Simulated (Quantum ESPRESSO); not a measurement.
# How PbI2 absorbs and reflects light

Aim: the dielectric function of PbI2, and the optical constants that follow from it.

Calculated with Quantum ESPRESSO 7.5; DFT, PBE, plane waves with norm-conserving potentials (PseudoDojo), scalar-relativistic, independent-particle optical response without local fields and without the non-local commutator.

## (1) Set-up

It takes space group P-3m1 (No. 164, trigonal). Conventional cell: a = 4.555 Å, b = 4.555 Å, c = 6.977 Å, α = 90.00°, β = 90.00°, γ = 120.00°. Nearest to Pb lie 6 I at 3.21 Å. Nearest to I lie 3 Pb at 3.21 Å. Farther neighbours and most contacts between anions are not listed.

## (2) Ground state

The self-consistent density comes first; it also tells whether there is a gap, which decides the occupations and the need for a Drude term.

This step: DFT, PBE, plane waves with norm-conserving potentials (PseudoDojo), scalar-relativistic, ground state (Quantum ESPRESSO 7.5).

scf.in

```
&control
  calculation = 'scf'
  prefix = 'x'
  outdir = './tmp'
  pseudo_dir = './'
  verbosity = 'high'
/
&system
  ibrav = 0
  nat = 3
  ntyp = 2
  ecutwfc = 70
  occupations = 'smearing'
  smearing = 'fd'
  degauss = 0.003675
  nbnd = 18
/
&electrons
  conv_thr = 1e-09
  electron_maxstep = 100
/
ATOMIC_SPECIES
  Pb 1.0 Pb.upf
  I 1.0 I.upf
CELL_PARAMETERS angstrom
  4.554999999978 0.000000000000 0.000000000000
  -2.277499999989 3.944745714219 0.000000000000
  0.000000000000 0.000000000000 6.977000000000
ATOMIC_POSITIONS crystal
  Pb 0.000000000000 0.000000000000 0.000000000000
  I 0.666666666667 0.333333333333 0.735000000000
  I 0.333333333333 0.666666666667 0.265000000000
K_POINTS automatic
  6 6 4 0 0 0
```

Launch:

```bash
> mpirun -n 4 pw.x -nk 4 -in scf.in
```

What it wrote:

```text
for quantum simulation of materials; please cite

     using ibrav=0 with symmetry is DISCOURAGED, use correct ibrav instead

     G-vector sticks info
     --------------------
     sticks:   dense  smooth     PW     G-vecs:    dense   smooth      PW
     Sum        1417    1417    409                66779    66779   10165

     Using Slab Decomposition

     bravais-lattice index     =            0
     lattice parameter (alat)  =       8.6077  a.u.
     unit-cell volume          =     846.0046 (a.u.)^3
     number of atoms/cell      =            3
     number of atomic types    =            2
     number of electrons       =        28.00
     number of Kohn-Sham states=           18
     kinetic-energy cutoff     =      70.0000  Ry
     charge density cutoff     =     280.0000  Ry
     scf convergence threshold =      1.0E-09
     mixing beta               =       0.7000
     number of iterations used =            8  plain     mixing
     Exchange-correlation= PBE
                           (   1   4   3   4   0   0   0)

     celldm(1)=   8.607702  celldm(2)=   0.000000  celldm(3)=   0.000000
     celldm(4)=   0.000000  celldm(5)=   0.000000  celldm(6)=   0.000000

     crystal axes: (cart. coord. in units of alat)
               a(1) = (   1.000000   0.000000   0.000000 )
               a(2) = (  -0.500000   0.866025   0.000000 )
               a(3) = (   0.000000   0.000000   1.531723 )

     reciprocal axes: (cart. coord. in units 2 pi/alat)
               b(1) = (  1.000000  0.577350 -0.000000 )
               b(2) = (  0.000000  1.154701  0.000000 )
               b(3) = (  0.000000 -0.000000  0.652859 )

     ./Pb.upf
     Pseudo is Norm-conserving + core correction, Zval = 14.0
     Generated using ONCVPSP code by D. R. Hamann
     Using radial grid of 1678 points,  6 beta functions with:
                l(1) =   0
                l(2) =   0
                l(3) =   1
                l(4) =   1
                l(5) =   2
                l(6) =   2

     ./I.upf
     Pseudo is Norm-conserving + core correction, Zval =  7.0
     Generated using ONCVPSP code by D. R. Hamann
     Using radial grid of 1196 points,  6 beta functions with:
                l(1) =   0
                l(2) =   0
                l(3) =   1
                l(4) =   1
                l(5) =   2
                l(6) =   2

     atomic species   valence    mass     pseudopotential
     Pb               14.00     1.00000     Pb( 1.00)
     I                 7.00     1.00000     I ( 1.00)

     12 Sym. Ops., with inversion, found

                                    s                        frac. trans.

     [... symmetry matrices left out ...]
   Cartesian axes

     site n.     atom                  positions (alat units)
         1        Pb     tau(   1) = (   0.0000000   0.0000000   0.0000000  )
         2        I      tau(   2) = (   0.5000000   0.2886751   1.1258167  )
         3        I      tau(   3) = (  -0.0000000   0.5773503   0.4059067  )

   Crystallographic axes

     site n.     atom                  positions (cryst. coord.)
         1        Pb     tau(   1) = (  0.0000000  0.0000000  0.0000000  )
         2        I      tau(   2) = (  0.6666667  0.3333333  0.7350000  )
         3        I      tau(   3) = (  0.3333333  0.6666667  0.2650000  )

     number of k points=    24  Fermi-Dirac smearing, width (Ry)=  0.0037
                       cart. coord. in units 2pi/alat
        k(    1) = (   0.0000000   0.0000000   0.0000000), wk =   0.0138889
        k(    2) = (   0.0000000   0.0000000   0.1632148), wk =   0.0277778
        k(    3) = (   0.0000000   0.0000000  -0.3264297), wk =   0.0138889
        k(    4) = (   0.0000000   0.1924501   0.0000000), wk =   0.0833333
        k(    5) = (   0.0000000   0.1924501   0.1632148), wk =   0.0833333
        k(    6) = (   0.0000000   0.1924501  -0.3264297), wk =   0.0833333
        k(    7) = (   0.0000000   0.3849002   0.0000000), wk =   0.0833333
        k(    8) = (   0.0000000   0.3849002   0.1632148), wk =   0.0833333
        k(    9) = (   0.0000000   0.3849002  -0.3264297), wk =   0.0833333
        k(   10) = (   0.0000000  -0.5773503   0.0000000), wk =   0.0416667
        k(   11) = (   0.0000000  -0.5773503   0.1632148), wk =   0.0833333
        k(   12) = (   0.0000000  -0.5773503  -0.3264297), wk =   0.0416667
        k(   13) = (   0.1666667   0.2886751   0.0000000), wk =   0.0833333
        k(   14) = (   0.1666667   0.2886751   0.1632148), wk =   0.1666667
        k(   15) = (   0.1666667   0.2886751  -0.3264297), wk =   0.0833333
        k(   16) = (   0.1666667   0.4811252   0.0000000), wk =   0.1666667
[...]
cryst. coord.
[...]
k(   17) = (   0.1666667   0.3333333   0.2500000), wk =   0.1666667
        k(   18) = (   0.1666667   0.3333333  -0.5000000), wk =   0.1666667
        k(   19) = (   0.3333333   0.3333333   0.0000000), wk =   0.0277778
        k(   20) = (   0.3333333   0.3333333   0.2500000), wk =   0.0555556
        k(   21) = (   0.3333333   0.3333333  -0.5000000), wk =   0.0277778
        k(   22) = (   0.0000000   0.1666667  -0.2500000), wk =   0.0833333
        k(   23) = (   0.0000000   0.3333333  -0.2500000), wk =   0.0833333
        k(   24) = (  -0.1666667   0.5000000  -0.2500000), wk =   0.1666667

     Dense  grid:    66779 G-vectors     FFT dimensions: (  45,  45,  72)

     Initial potential from superposition of free atoms

     starting charge      27.9977, renormalised to      28.0000
     Starting wfcs are   17 randomized atomic wfcs +    1 random wfcs

     Self-consistent Calculation

     iteration #  1     ecut=    70.00 Ry     beta= 0.70
     Davidson diagonalization with overlap

            82 MiB given to the printing process from OS
            55 MiB allocation reported by mallinfo(arena+hblkhd)
------------------
     ethr =  1.00E-02,  avg # of iterations =  5.0

     Threshold (ethr) on eigenvalues was too large:
     Diagonalizing with lowered threshold

     Davidson diagonalization with overlap

            93 MiB given to the printing process from OS
            61 MiB allocation reported by mallinfo(arena+hblkhd)
------------------
     ethr =  1.94E-04,  avg # of iterations =  5.3

     total energy              =    -192.63681211 Ry
     estimated scf accuracy    <       0.05181183 Ry

     iteration #  2     ecut=    70.00 Ry     beta= 0.70
     Davidson diagonalization with overlap

           105 MiB given to the printing process from OS
            77 MiB allocation reported by mallinfo(arena+hblkhd)
------------------
     ethr =  1.85E-04,  avg # of iterations =  2.2

     total energy              =    -192.64393396 Ry
     estimated scf accuracy    <       0.06147473 Ry

     iteration #  3     ecut=    70.00 Ry     beta= 0.70
     Davidson diagonalization with overlap

           107 MiB given to the printing process from OS
            79 MiB allocation reported by mallinfo(arena+hblkhd)
------------------
     ethr =  1.85E-04,  avg # of iterations =  2.0

     total energy              =    -192.65788461 Ry
     estimated scf accuracy    <       0.00208292 Ry

     iteration #  4     ecut=    70.00 Ry     beta= 0.70
     Davidson diagonalization with overlap

           110 MiB given to the printing process from OS
            81 MiB allocation reported by mallinfo(arena+hblkhd)
------------------
     ethr =  7.44E-06,  avg # of iterations =  2.8

     total energy              =    -192.65830207 Ry
     estimated scf accuracy    <       0.00007807 Ry

     iteration #  5     ecut=    70.00 Ry     beta= 0.70
     Davidson diagonalization with overlap

           112 MiB given to the printing process from OS
            83 MiB allocation reported by mallinfo(arena+hblkhd)
------------------
     ethr =  2.79E-07,  avg # of iterations =  2.5

     total energy              =    -192.65831349 Ry
     estimated scf accuracy    <       0.00000531 Ry

     iteration #  6     ecut=    70.00 Ry     beta= 0.70
     Davidson diagonalization with overlap

           113 MiB given to the printing process from OS
            86 MiB allocation reported by mallinfo(arena+hblkhd)
------------------
     ethr =  1.89E-08,  avg # of iterations =  2.2

     total energy              =    -192.65831470 Ry
     estimated scf accuracy    <       0.00000008 Ry

     iteration #  7     ecut=    70.00 Ry     beta= 0.70
     Davidson diagonalization with overlap

           116 MiB given to the printing process from OS
            88 MiB allocation reported by mallinfo(arena+hblkhd)
------------------
     ethr =  2.68E-10,  avg # of iterations =  4.2

     total energy              =    -192.65831474 Ry
     estimated scf accuracy    <       0.00000006 Ry

     iteration #  8     ecut=    70.00 Ry     beta= 0.70
     Davidson diagonalization with overlap

           118 MiB given to the printing process from OS
            90 MiB allocation reported by mallinfo(arena+hblkhd)
------------------
     ethr =  2.08E-10,  avg # of iterations =  2.0

     total energy              =    -192.65831476 Ry
     estimated scf accuracy    <          4.2E-09 Ry

     iteration #  9     ecut=    70.00 Ry     beta= 0.70
     Davidson diagonalization with overlap

           119 MiB given to the printing process from OS
            92 MiB allocation reported by mallinfo(arena+hblkhd)
------------------
     ethr =  1.50E-11,  avg # of iterations =  2.0

     End of self-consistent calculation

          k = 0.0000 0.0000 0.0000 (  8339 PWs)   bands (ev):

   -12.1321 -12.1321 -12.1188 -12.1107 -12.1107  -8.2634  -7.5139  -2.9346
     2.8042   2.9413   2.9413   3.0302   3.0302   3.2574   6.4272   7.3289
     7.3289  10.3797

     occupation numbers
     1.0000   1.0000   1.0000   1.0000   1.0000   1.0000   1.0000   1.0000
     1.0000   1.0000   1.0000   1.0000   1.0000   1.0000   0.0000   0.0000
     0.0000   0.0000

          k = 0.0000 0.0000 0.1632 (  8405 PWs)   bands (ev):

   -12.1321 -12.1321 -12.1187 -12.1107 -12.1107  -8.1959  -7.6128  -2.8380
     2.3394   2.8523   2.8523   3.1407   3.1407   3.6997   6.3075   7.2315
     7.2315  10.4978

     occupation numbers
     1.0000   1.0000   1.0000   1.0000   1.0000   1.0000   1.0000   1.0000
     1.0000   1.0000   1.0000   1.0000   1.0000   1.0000   0.0000   0.0000
     0.0000   0.0000

          k = 0.0000 0.0000-0.3264 (  8400 PWs)   bands (ev):

   -12.1321 -12.1321 -12.1187 -12.1107 -12.1107  -8.0961  -7.7431  -2.7386
     2.0582   2.8071   2.8071   3.2081   3.2081   3.9640   6.1847   7.1385
     7.1385  10.3899

     occupation numbers
     1.0000   1.0000   1.0000   1.0000   1.0000   1.0000   1.0000   1.0000
     1.0000   1.0000   1.0000   1.0000   1.0000   1.0000   0.0000   0.0000
     0.0000   0.0000

     [... further k points left out ...]

     the Fermi energy is     5.1051 ev

!    total energy              =    -192.65831476 Ry
     estimated scf accuracy    <          2.9E-10 Ry
     smearing contrib. (-TS)   =      -0.00000000 Ry
     internal energy E=F+TS    =    -192.65831476 Ry

     The total energy is F=E-TS. E is the sum of the following terms:
     one-electron contribution =     -75.44035911 Ry
     hartree contribution      =      50.71837818 Ry
     xc contribution           =     -55.88177361 Ry
     ewald contribution        =    -112.05456022 Ry

     convergence has been achieved in   9 iterations

     XML data file, charge density, pseudopotentials, collected wavefunctions

                                        0.00s GPU  (     274 calls)

=------------------------------------------------------------------------------=
   JOB DONE.
=------------------------------------------------------------------------------=
```

Elapsed: 13 s, on 4 MPI ranks of Arm Neoverse V2, shared host; peak memory 0.12 GiB; 50 s of CPU time.

Read-outs, printed or worked out from the files:

```
total energy           : -192.7 Ry
gap on the k-mesh      : 2.221 eV
direct gap on the mesh : 2.221 eV
```

There is a gap, 2.22 eV on this mesh (points off the mesh can give less), so no carriers' term is needed.

(Continued in part 2 of 3.)

[Machine, clock, banner and «Message from routine» lines are left out of the logs.]

[Logs are printed without paths, hosts, clocks, repeated set-up lines and the standing remarks that a program may print on its own settings, such as how far it seeks lower states.]

[Hosts, paths, dates, database ids (printed as entryN), source tags and the programs' standing remarks are cut or masked in the printed files.]
